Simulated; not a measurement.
# Charge state 0 of H_i (antibonding, by P) in BP (F-43m), part 2 of 2

How does the lattice of BP (F-43m) respond to H_i (antibonding, by P) at charge 0, and which states lie at the filling edge? The model is a cell of 54 host atoms with 1 H put in.

Plane-wave PAW DFT, r2SCAN; relaxation and single points of a defect supercell.

So far: The starting structure; Relaxing the atoms, r2SCAN.

### 3. Single point

Level of this step: plane-wave PAW DFT, r2SCAN; single point of a neutral defect supercell on the structure relaxed with r2SCAN; PAW set soft_1.

This run also reports how far each state near the gap is spread, and the spin density at the nuclei.

q0_M1.point/input.yaml

```yaml
crystal:
  checkpoint: "../q0_M1.relax.run"
  host: checkpoint
basis:
  ecutwfc: 500
  xc_grid: 2
hamiltonian:
  xc: r2scan
  pseudopotentials: { kind: paw, paw: { folder: soft_1 } }
kpoints:
  mp_grid: { grid: [2, 2, 2], shift: [0.5, 0.5, 0.5] }
magnetization:
  spin_polarized: true
  initial_magnetization: 1
  spin_locking: { lock_magnetization: hard }
scf:
  occupations: { method: fixed }
  max_iter: 60
output:
  forces: true
  eigenvalues: true
  charged_corrections:
    epsilon: 9.31
    static_epsilon: 9.42
    defect_position: [0.189277, 0.522611, 0.522611]
  eigenstates: { localisation: true }
  populations: true
  efg: {}
checkpoint:
  read: "../q0_M1.relax.run"
  write: "../q0_M1.point.run"
  compress: false
  write_wavefunctions: false
  write_every: 100000
```

Launch:

```console
dft run input.yaml --threads 4 --pin off --max-ram 7536MiB --backend cpu --events-out ev --progress --plain --runs-dir out
```

Numbers of over 12 decimals in the logs are rounded to 6 here.

Output:

```text
[...]
crystal.checkpoint: the structure is that of <dir>, a `relax` run, at its step 8: its result, under r2scan at a charge of 0 e; 55 atoms read, 0 with a starting moment; crystal.structure_sha256 for this input is
[...]
Crystal: 55 atoms, lattice volume = 602.196 Å³
Basis set: ecut = 500 eV, 15353 PW (Γ), exchange–correlation on 144×144×144 points (8 copies of the dense FFT grid, shifted against one another)
Bands: 164, of which v1, the nominal top of the filled ones, is band 109 counted from 1 (108 counted from 0)
Symmetry: 1 space group operations
[...]
k-points: 4 of 8 (time reversal used)
[...]
Stability of the state it starts from, as read at its close in the collinear treatment: not read, because the mixer in use, unlike msr1, does not test its closes by its own steps (another_mixer); its run was given moments
Starting moments: Σ|m| = 1 μB on 55 of 55 sites; this step starts from the density that it was given
[...]
SCF iter   1: F=—  HF=-24762.750742 eV  |F-HF|=—  |Δ(HF+E_count)|=         —  Δρ=1.07e-6 (↑1.02e-6 ↓1.07e-6)  dr2=1.37e-8  dr2_τ=1.30e-10  dr2_m=1.75e-11  M=1.000 μB ∫|m|=1.167 μB  β_m=1.20  ethr=2.00e-11  ⟨swp⟩=3.5  Hψ=3082  notcnv=0
[...]
SCF iter   2: F=-24762.750742 eV  HF=-24762.750742 eV  |F-HF|=1.00e-8  |Δ(HF+E_count)|=   8.91e-9  Δρ=7.94e-7 (↑7.82e-7 ↓7.94e-7)  dr2=7.61e-9  dr2_τ=7.30e-11  dr2_m=1.86e-12  M=1.000 μB ∫|m|=1.167 μB  ethr=6.32e-12  ⟨swp⟩=2.0  Hψ=2212  notcnv=0
SCF 1 converged in 2 iterations: F = -24762.750742 eV  dr2 = 7.61e-9
[...]
this state was not tested for a lower state beside it, because the mixer in use, unlike msr1, does not test its closes by its own steps (another_mixer; see scf.mixing.algorithm and scf.lower_state_search)
SCF converged after 2 iterations
Magnetization: 1.0000 μB (109.0000 up, 108.0000 down)
Absolute magnetization: 1.1694 μB (∫|ρ↑−ρ↓|, with the PAW one-centre terms)
[...]
Per-site moments (μB) at R_I (Å): [(0.00132707, 0.797290), (0.00173585, 0.795914), (0.00269183, 0.798167), [... 52 left out ...]
Free energy (F): -24762.750742 eV
[...]
Internal energy: -24762.750742 eV  (E = F + TS)
E sigma→0 (E₀):  -24762.750742 eV
Fermi energy:    9.652002 (↑ 9.628278, ↓ 9.652002) eV
[...]
--- Forces (eV/Å), atoms counted from 1 ---
  atom   1  B      0.00083780    -0.00166116    -0.00102245
  atom   2  P     -0.00017049    -0.00174715    -0.00201546
  [... 1 atom left out ...]
  atom   4  P     -0.00175192     0.00110374     0.00032550
  [... 3 atoms left out ...]
  atom   8  P     -0.00132830    -0.00165641     0.00058093
  [... 1 atom left out ...]
  atom  10  P      0.00648514     0.00484693     0.00699400
  [... 4 atoms left out ...]
  atom  15  B      0.00065593    -0.00072183     0.00075101
  [... 1 atom left out ...]
  atom  17  B     -0.00220778     0.00067134     0.00135099
  [... 9 atoms left out ...]
  atom  27  B      0.00015159     0.00094114    -0.00007569
  [... 1 atom left out ...]
  atom  29  B      0.00087266    -0.00089697     0.00117995
  [... 3 atoms left out ...]
  atom  33  B      0.00197002     0.00107848    -0.00188771
  [... 12 atoms left out ...]
  atom  46  P      0.00114099    -0.00018564    -0.00006643
  [... 8 atoms left out ...]
  atom  55  H      0.00001727    -0.00049593    -0.00044821
  max |Σ_I F_I| component: 5.30e-3 eV/Å
--- PAW observables at the nuclei: V_zz in 10²¹ V/m², potentials from the cell's mean, atoms counted from 1 ---
  [... 6 lines on atoms farther from the defect left out ...]
  atom   4  P  V_zz =    +0.513213   η = 0.4529   by run symmetry: allowed
            electrostatic potential = -1495.828499 V   contact ρ = 16084.160730 e/Å³   contact ρ_s (e/Å³): all electrons +0.439334, valence +0.446219
  [... 6 lines on atoms farther from the defect left out ...]
  atom   8  P  V_zz =    +0.513220   η = 0.4520   by run symmetry: allowed
[...]
atom  10  P  V_zz =    +0.871864   η = 0.0022   by run symmetry: allowed
[...]
atom  15  B  V_zz =    -0.096792   η = 0.2345   by run symmetry: allowed
[...]
atom  17  B  V_zz =    -0.141479   η = 0.3438   by run symmetry: allowed
[...]
atom  27  B  V_zz =    -0.097477   η = 0.2340   by run symmetry: allowed
[...]
atom  29  B  V_zz =    -0.141713   η = 0.3427   by run symmetry: allowed
[...]
atom  33  B  V_zz =    -0.141938   η = 0.3414   by run symmetry: allowed
[...]
atom  46  P  V_zz =    +0.508518   η = 0.4586   by run symmetry: allowed
[...]
atom  55  H  V_zz =    +0.022812   η = 0.0729   by run symmetry: allowed
[...]
--- Band table (eV; the first three rows and the last of 8) ---
[...]
[... further k-points left out ...]
--- Löwdin populations: 55 sites ---
  site symbol       q [e]    m [muB]
     0      B      3.6731     0.0032
     1      P      4.2571     0.0021
  [... 1 atom left out ...]
     3      P      4.2718    -0.0136
  [... 3 atoms left out ...]
     7      P      4.2718    -0.0136
  [... 1 atom left out ...]
     9      P      4.2722    -0.0167
  [... 4 atoms left out ...]
    14      B      3.6655     0.0296
  [... 1 atom left out ...]
    16      B      3.6650     0.0337
  [... 9 atoms left out ...]
    26      B      3.6654     0.0298
  [... 1 atom left out ...]
    28      B      3.6650     0.0339
  [... 3 atoms left out ...]
    32      B      3.6650     0.0339
  [... 12 atoms left out ...]
    45      P      4.2717    -0.0136
  [... 8 atoms left out ...]
    54      H      0.9628     0.5022
  spilling = 0.008586 (of n_electrons = 217.000000)
```

Elapsed: 19 s, on 4 threads of AMD EPYC 9R45, shared host; peak memory 2.9 GiB.

States next to the filling edge at the first k-point, on the run's own zero (eigenstates.tsv). The participation number counts the atoms that a state is spread over, of 55; bands count from 0.

```
spin  band  energy (eV)  occupation  participation  largest share on  share
down   102        8.286        1.00           46.9               B21   0.03
down   103        8.657        1.00           54.2               B53   0.02
down   104        8.658        1.00           54.2               B23   0.02
down   105        8.856        1.00           54.1               B35   0.02
down   106        9.652        1.00           53.8               B53   0.02
down   107        9.652        1.00           53.8               B23   0.02
down   108       10.167        0.00            9.9               H55   0.29
down   109       11.655        0.00           54.1               P38   0.02
down   110       11.655        0.00           54.1               P38   0.02
down   111       11.819        0.00           51.0               P38   0.03
down   112       12.033        0.00           51.9                P6   0.03
  up   103        8.637        1.00           54.2               B53   0.02
  up   104        8.637        1.00           54.2               B23   0.02
  up   105        8.794        1.00           40.5               H55   0.07
  up   106        8.945        1.00           17.3               H55   0.20
  up   107        9.628        1.00           53.7               B37   0.02
  up   108        9.628        1.00           53.7               B37   0.02
  up   109       11.640        0.00           54.1               P38   0.02
  up   110       11.640        0.00           54.1               P38   0.02
  up   111       11.783        0.00           51.2               P38   0.03
  up   112       12.016        0.00           51.9                P6   0.03
  up   113       12.016        0.00           51.9               P22   0.03
```

Under r2SCAN at the first k-point of a 2×2×2 shifted mesh, the highest filled state is spin down, spread over 54 of 55 atoms, and the lowest empty one, 0.51 eV above it, is spin down, spread over 10 of 55 atoms.

Valence electrons by atom (Löwdin), nearest atoms first, with the excess over far atoms of the same element, which can also hold differences between inequivalent host sites (the log counts sites from 0):

```
atom  distance from the centre (Å)  electrons  excess
 H55                          0.50      0.963       -
 P10                          1.42      4.272   0.013
 B33                          2.00      3.665  -0.008
 B17                          2.00      3.665  -0.008
 B29                          2.00      3.665  -0.008
  P8                          2.16      4.272   0.013
 P46                          2.16      4.272   0.013
  P4                          2.17      4.272   0.013
```

The largest moments in the atoms' spheres: H55 0.38, B35 0.03, B23 0.03, B31 0.03, B53 0.03, B29 0.02 μB.

Isotropic hyperfine couplings from the contact spin densities (Fermi contact term with core polarisation, no dipolar part), the largest:

```
atom  isotope  distance from the centre (Å)  contact spin density (e/Å³)  A (MHz)
 H55       1H                          0.50                         1.49    985.2
  P8      31P                          2.16                        0.439    117.9
  P4      31P                          2.17                        0.439    117.9
 P46      31P                          2.16                        0.438    117.5
 P10      31P                          1.42                        0.365     98.1
 B35      11B                          3.36                        0.181     38.5
 B23      11B                          4.08                        0.180     38.3
 B31      11B                          4.08                        0.180     38.3
 B53      11B                          4.08                        0.179     38.1
 B29      11B                          2.00                        0.148     31.5
```

From the caveats of place-levels on the r2SCAN run of this state at a 2×2×2 shifted mesh, each cut to its opening words:

- charge 0 (1 μB): flagged: stability check not made

### 4. Outcome

```json
{
  "charge": "0",
  "total moment": "1.00 μB, locked in the input",
  "energy gained in the first finished relaxation of this state as set up": "1.81 eV, from the start as set up",
  "largest displacement from the places given at the start": "0.50 Å",
  "neighbours of H55": "P 1.92, P 1.94, P 1.94, P 1.94, B 2.24, B 2.24, B 2.24, B 2.26, B 2.26, B 2.26 Å",
  "highest filled state at the first k-point": "spin down, spread over 54 of 55 atoms",
  "lowest empty state at the first k-point": "0.51 eV above it, spin down, spread over 10 of 55 atoms",
  "largest moment in an atom's sphere": "0.38 μB on H55",
  "largest contact hyperfine coupling": "985 MHz (1H, H55)"
}
```

What this shows: At charge 0 the cell relaxes by 1.81 eV from its start (a figure that depends in part on that start) in its first finished relaxation; after the last one (r2SCAN) atoms stand up to 0.50 Å from the places given at the start; at the first k-point the highest filled state is spread over 54 of 55 atoms and the lowest empty one lies 0.51 eV above it. place-levels (r2SCAN) holds charge 0 at 1 μB, and puts (+1/0) at 0.73 eV (no change of the lowest state) and (0/−1) at 0.63 eV (no change of the lowest state) above the valence top, with a gap of 1.34 eV. The energy fell by 1.809 eV from the randomly displaced start; against the sites as typed, H55 ends farthest off, by 0.50 Å, once the mean shift is taken out. What this leaves open: r2SCAN makes the gap too small and tends to spread out bound carriers.

[Logs are printed without paths, hosts, clocks, repeated set-up lines and the standing remarks that a program may print on its own settings, such as how far it seeks lower states.]

[Hosts, paths, dates, database ids (printed as entryN), source tags and the programs' standing remarks are cut or masked in the printed files.]

[A defect's name tells the site on which it was built; relaxed atoms can leave that site.]

[For some hosts the program warned that the k-mesh of the response run may be too coarse for force constants and the static dielectric constant; such warnings are not shown here.]
